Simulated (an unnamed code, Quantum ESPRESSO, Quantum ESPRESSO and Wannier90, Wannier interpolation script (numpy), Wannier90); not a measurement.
# MgPd: intrinsic spin Hall effect

How well does MgPd turn a charge current into a spin current?

Calculated with Quantum ESPRESSO and Wannier90; PBE, plane waves, spinors with spin–orbit coupling; Wannier interpolation.

This is a report of a sequence of runs, with most program output left out.

In doubt: a PseudoDojo file used here is known to give poor structures and forces, which bears on pressures, cells, forces and phonons.

## Step 1: Set-up

Symmetry: Pm-3m, No. 221, cubic system. The conventional cell has a = 3.160 Å, b = 3.160 Å, c = 3.160 Å, α = 90.00°, β = 90.00°, γ = 90.00°. Nearest to Mg lie 8 Pd at 2.74 Å. Nearest to Pd lie 8 Mg at 2.74 Å. Farther neighbours are not listed.

Structure file:

```cif
data_structure
_symmetry_space_group_name_H-M 'Pm-3m'
_symmetry_Int_Tables_number 221
_cell_length_a 3.1600
_cell_length_b 3.1600
_cell_length_c 3.1600
_cell_angle_alpha 90.000
_cell_angle_beta 90.000
_cell_angle_gamma 90.000
_cell_volume 31.55
loop_
_atom_site_label
_atom_site_type_symbol
_atom_site_symmetry_multiplicity
_atom_site_Wyckoff_symbol
_atom_site_fract_x
_atom_site_fract_y
_atom_site_fract_z
_atom_site_occupancy
Mg1 Mg 1 a 0.00000 0.00000 0.00000 1
Pd1 Pd 1 b 0.50000 0.50000 0.50000 1
```

The cell is taken from the Crystallography Open Database. 

## Step 2: Self-consistent run

A spin Hall current needs spin–orbit coupling here, so the states are spinors from the start. The run fixes the density and the energy scale for the windows of the Wannier step.

Contents of scf.in:

```
&control
  calculation = 'scf', prefix = 'w', outdir = './tmp', pseudo_dir = './pseudo'
/
&system
  ibrav = 0, nat = 2, ntyp = 2
  ecutwfc = 71
  occupations = 'smearing', smearing = 'fd', degauss = 0.003675
  nbnd = 45
  noncolin = .true., lspinorb = .true.
/
&electrons
  conv_thr = 1e-09, mixing_beta = 0.4, mixing_mode = 'plain', electron_maxstep = 100
/
CELL_PARAMETERS angstrom
 3.16000000 0.00000000 0.00000000
 0.00000000 3.16000000 0.00000000
 0.00000000 0.00000000 3.16000000
ATOMIC_SPECIES
 Mg 1.0 Mg.upf
 Pd 1.0 Pd.upf
ATOMIC_POSITIONS crystal
 Mg 0.00000000 0.00000000 0.00000000
 Pd 0.50000000 0.50000000 0.50000000
K_POINTS automatic
 7 7 7 0 0 0
```

The run is started by

```sh
> OMP_NUM_THREADS=1 mpirun -n 2 pw.x -nk 2 -in scf.in > scf.out
```

It took 22 s on 2 MPI ranks of Arm Neoverse V2, shared host; 43 s of CPU time.

Numbers from this step:

- Fermi energy: 13.89 eV

The run, held to time reversal, converged; its Fermi energy lies at 13.89 eV on this program's zero.

## Step 3: Reference path

A path that lies mostly off the mesh serves as the test of the interpolation.

Contents of bands.in:

```
&control
  calculation = 'bands', prefix = 'w', outdir = './tmp', pseudo_dir = './pseudo', verbosity = 'low'
/
&system
  ibrav = 0, nat = 2, ntyp = 2
  ecutwfc = 71
  occupations = 'smearing', smearing = 'fd', degauss = 0.003675
  nbnd = 45
  noncolin = .true., lspinorb = .true.
/
&electrons
  conv_thr = 1e-09, mixing_beta = 0.4, mixing_mode = 'plain', electron_maxstep = 100, diago_full_acc = .true.
/
CELL_PARAMETERS angstrom
 3.16000000 0.00000000 0.00000000
 0.00000000 3.16000000 0.00000000
 0.00000000 0.00000000 3.16000000
ATOMIC_SPECIES
 Mg 1.0 Mg.upf
 Pd 1.0 Pd.upf
ATOMIC_POSITIONS crystal
 Mg 0.00000000 0.00000000 0.00000000
 Pd 0.50000000 0.50000000 0.50000000
K_POINTS crystal_b
6
 0.00000000 0.00000000 0.00000000 10
 0.00000000 0.50000000 0.00000000 10
 0.50000000 0.50000000 0.00000000 10
 0.00000000 0.00000000 0.00000000 10
 0.50000000 0.50000000 0.50000000 10
 0.00000000 0.50000000 0.00000000 10
```

The run is started by

```sh
> OMP_NUM_THREADS=1 mpirun -n 2 pw.x -nk 2 -in bands.in > bands.out
```

The job ended after 37 s (2 MPI ranks).

## Step 4: States on the Wannier mesh

This interface needs every point of a uniform mesh, without symmetry, and many empty states for the outer window.

Contents of nscf.in:

```
&control
  calculation = 'nscf', prefix = 'w', outdir = './tmp', pseudo_dir = './pseudo', verbosity = 'low'
/
&system
  ibrav = 0, nat = 2, ntyp = 2
  ecutwfc = 71
  occupations = 'smearing', smearing = 'fd', degauss = 0.003675
  nbnd = 70
  noncolin = .true., lspinorb = .true.
  nosym = .true., noinv = .true.
/
&electrons
  conv_thr = 1e-09, mixing_beta = 0.4, mixing_mode = 'plain', electron_maxstep = 100, diago_full_acc = .true.
/
CELL_PARAMETERS angstrom
 3.16000000 0.00000000 0.00000000
 0.00000000 3.16000000 0.00000000
 0.00000000 0.00000000 3.16000000
ATOMIC_SPECIES
 Mg 1.0 Mg.upf
 Pd 1.0 Pd.upf
ATOMIC_POSITIONS crystal
 Mg 0.00000000 0.00000000 0.00000000
 Pd 0.50000000 0.50000000 0.50000000
K_POINTS crystal
64
 0.0000000000 0.0000000000 0.0000000000 0.01562500
 0.0000000000 0.0000000000 0.2500000000 0.01562500
 0.0000000000 0.0000000000 0.5000000000 0.01562500
 ... (the rest of the uniform mesh)
```

The run is started by

```sh
> OMP_NUM_THREADS=1 mpirun -n 2 pw.x -nk 2 -in nscf.in > nscf.out
```

It took 92 s on 2 MPI ranks; 3.1 min of CPU time.

## Step 5: Overlaps, projections and spin matrices

Overlaps between neighbouring points give spreads and the position operator; the spin matrices serve the spin current.

Contents of pw2wan.in:

```
&inputpp
  outdir = './tmp', prefix = 'w', seedname = 'w'
  write_mmn = .true., write_amn = .true., write_spn = .true., spn_formatted = .true.
/
```

The run is started by

```sh
> OMP_NUM_THREADS=1 mpirun -n 2 pw2wannier90.x -in pw2wan.in > pw2wannier90.out
```

Wall time 23 s (2 MPI ranks); 45 s of CPU time.

## Step 6: A changed input

This run tests a mistake that is easy to make.

Contents of w.win:

```
num_wann = 26
num_bands = 54
exclude_bands = 1-16
dis_win_max = 45.9
dis_froz_max = 40.78
dis_num_iter = 100
dis_conv_tol = 1e-7
dis_mix_ratio = 0.8
num_iter = 0
conv_tol = 1e-6
conv_window = 4
num_print_cycles = 50
guiding_centres = true
spinors = true
spn_formatted = true
write_u_matrices = true
begin projections
f=0.000000,0.000000,0.000000:s;p
f=0.500000,0.500000,0.500000:s;p;d
end projections
begin unit_cell_cart
ang
 3.16000000 0.00000000 0.00000000
 0.00000000 3.16000000 0.00000000
 0.00000000 0.00000000 3.16000000
end unit_cell_cart
begin atoms_frac
Mg 0.00000000 0.00000000 0.00000000
Pd 0.50000000 0.50000000 0.50000000
end atoms_frac
mp_grid = 4 4 4
begin kpoints
 0.0000000000 0.0000000000 0.0000000000
 0.0000000000 0.0000000000 0.2500000000
 0.0000000000 0.0000000000 0.5000000000
 ... (the rest of the uniform mesh)
end kpoints
```

The run is started by

```sh
> OMP_NUM_THREADS=1 wannier90.x w > wannier90_bad.out
```

The input was rejected at the start.

The program's message: “dis_windows: More states in the frozen window than target WFs”

The fault put into the input: more frozen states than functions.

Every frozen state needs a function of its own, and at some k-point this window holds more states than there are functions. The top of the frozen window has to come down.

## Step 7: Wannier90

The subspace is chosen for smoothness across the zone with the frozen states kept; with no localisation steps the functions are the projections of the trial orbitals on that subspace.

Edit w.win of step 6 so:

```diff
@@ -4,3 +4,3 @@
 dis_win_max = 45.9
-dis_froz_max = 40.78
+dis_froz_max = 16.89
 dis_num_iter = 100
```

The run is started by

```sh
> OMP_NUM_THREADS=1 mpirun -n 2 wannier90.x w > wannier90.out
```

Read from the output:

| Property | Result |
| --- | --- |
| gauge-invariant spread | 23.26 Å² |
| diagonal spread | 1.05e-4 Å² |
| off-diagonal spread | 16.08 Å² |
| total spread | 39.34 Å² |

## Step 8: Check of the interpolation

Before any sum the model is held against the path.

Contents of w.win:

```
(the same file with)
geninterp = true
```

The run is started by

```sh
> OMP_NUM_THREADS=1 postw90.x w > geninterp.out
```

Wannier model against the run's bands. The electronic bands at the labelled points (eV, zero at the Fermi level; # counts the bands kept):

| point | #7 | #8 | #9 | #10 | #11 | #12 | #13 | #14 |
| --- | --- | --- | --- | --- | --- | --- | --- | --- |
| Γ | -2.37 | -2.37 | -2.37 | -2.37 | -2.10 | -2.10 | 6.61 | 6.61 |
| halfway | -2.77 | -2.77 | -2.64 | -2.64 | -2.19 | -2.19 | 2.49 | 2.49 |
| X | -3.16 | -3.16 | -2.97 | -2.97 | -2.16 | -2.16 | -0.51 | -0.51 |
| halfway | -3.00 | -3.00 | -2.54 | -2.54 | -1.68 | -1.68 | -0.48 | -0.48 |
| M | -2.86 | -2.86 | -1.57 | -1.57 | -0.58 | -0.58 | -0.39 | -0.39 |
| halfway | -3.02 | -3.02 | -2.69 | -2.69 | -2.52 | -2.52 | 2.77 | 2.77 |
| Γ | -2.37 | -2.37 | -2.37 | -2.37 | -2.10 | -2.10 | 6.61 | 6.61 |
| halfway | -3.15 | -3.15 | -2.87 | -2.87 | -2.60 | -2.60 | 4.41 | 4.41 |
| R | -1.53 | -1.53 | -1.53 | -1.53 | 2.92 | 2.92 | 3.70 | 3.70 |
| halfway | -3.09 | -3.09 | -2.70 | -2.70 | -0.23 | -0.23 | -0.14 | -0.14 |
| X | -3.16 | -3.16 | -2.97 | -2.97 | -2.16 | -2.16 | -0.51 | -0.51 |

The same for DFT:

| point | #7 | #8 | #9 | #10 | #11 | #12 | #13 | #14 |
| --- | --- | --- | --- | --- | --- | --- | --- | --- |
| Γ | -2.37 | -2.37 | -2.37 | -2.37 | -2.10 | -2.10 | 6.61 | 6.61 |
| X | -3.16 | -3.16 | -2.97 | -2.97 | -2.16 | -2.16 | -0.51 | -0.51 |
| M | -2.86 | -2.86 | -1.57 | -1.57 | -0.58 | -0.58 | -0.39 | -0.39 |
| Γ | -2.37 | -2.37 | -2.37 | -2.37 | -2.10 | -2.10 | 6.61 | 6.61 |
| R | -1.53 | -1.53 | -1.53 | -1.53 | 2.92 | 2.92 | 3.37 | 3.37 |
| X | -3.16 | -3.16 | -2.97 | -2.97 | -2.16 | -2.16 | -0.51 | -0.51 |

Numbers from this step:

| Quantity | Value |
| --- | --- |
| miss along the path near the Fermi energy, r.m.s. | 0.0681 eV |
| miss along the path near the Fermi energy, largest | 0.2635 eV |

## Step 9: Sums over the zone

The spin Berry curvature peaks sharply where spin–orbit coupling splits states near the Fermi energy, so the sum is repeated on finer meshes, and a temperature smooths the occupation step.

A script takes Wannier90's subspace and gauge as they are, with no iterations of its own, and reads the exact spin matrices. Pairs of states closer than 0.02 eV are damped in the spin and orbital sums (the key broadening serves the optics alone). Meshes are rounded to multiples of the Wannier mesh, and the results are averaged over the point group, which imposes its zeros and equalities. 

Contents of berry.in:

```
seed = w
model = wannier90
reduce_mesh = true
fermi_energy = 13.89460
temperature = 300
threads = 2
electrons = 12
meshes = 32 32 32  68 68 68  100 100 100
outer_window = 5.83 45.9
frozen_window = 5.83 16.89
broadening = 0.2
```

The run is started by

```sh
> python berry.py berry.in
```

Run time: 42 s. Hardware: 2 threads; peak memory 0.21 GiB; 83 s of CPU time.

The model misses the run's bands near the Fermi energy by more than 50 meV r.m.s. or 400 meV, so its sums are not taken as properties.

Numbers from this step:

- least singular value of the projections: 0.2421
- miss along the path near the Fermi energy, r.m.s.: 0.0681 eV
- miss along the path near the Fermi energy, largest: 0.2635 eV

## Step 10: Spin Hall conductivity by postw90

postw90 gives one component by its own formula, as a check of size and sign.

Contents of w.win:

```
(the same file with)
berry = true
berry_task = shc
shc_method = qiao
berry_kmesh = 20 20 20
shc_alpha = 1
shc_beta = 2
shc_gamma = 3
kubo_adpt_smr = false
kubo_smr_fixed_en_width = 0.05
fermi_energy_min = 12.8946
fermi_energy_max = 14.8946
fermi_energy_step = 0.1
```

The run is started by

```sh
> OMP_NUM_THREADS=1 mpirun -n 2 postw90.x w > shc.out
```

T = 0 K, mesh [20, 20, 20]. The spin Hall conductivity, z:xy by shift of the Fermi energy, zero at the Fermi energy typed for the model:

| shift of the Fermi energy (eV) | spin Hall conductivity, z:xy ((hbar/e) S/cm) |
| --- | --- |
| -1.000 | 109 |
| -0.900 | 87.2 |
| -0.800 | 81.3 |
| -0.700 | 50.2 |
| -0.600 | -124 |
| -0.500 | -130 |
| -0.400 | -147 |
| -0.300 | -93.4 |
| -0.200 | 396 |
| -0.100 | -4.6 |
| 0.000 | -65.5 |
| 0.100 | 816 |
| 0.200 | 85.5 |
| 0.300 | 279 |
| 0.400 | 247 |
| 0.500 | 119 |
| 0.600 | 208 |
| 0.700 | 216 |
| 0.800 | 128 |
| 0.900 | 72.9 |
| 1.000 | 178 |

The scan is centred on the Fermi energy typed for the model. At zero temperature and on this coarse mesh it is a rough check.

## Step 11: Summary of results

* Hall conductivities: none obtained

What this shows: No Hall value is taken from this chain: the model missed its limits, as told above.

[Logs and program files are shortened in this print: banners, set-up blocks, solver, clock and traceback lines can be left out without a mark of their own.]

[Logs are printed without paths, hosts, clocks, repeated set-up lines and the standing remarks that a program may print on its own settings, such as how far it seeks lower states.]

[Hosts, paths, dates, database ids (printed as entryN), source tags and the programs' standing remarks are cut or masked in the printed files.]

[Where a cell is said to come from a database of computed structures, the database is the Materials Project.]

[Lattice constants of own cells that a recipe calls measured were typed without a cited source.]

[This study's Quantum ESPRESSO runs used version 7.5.]
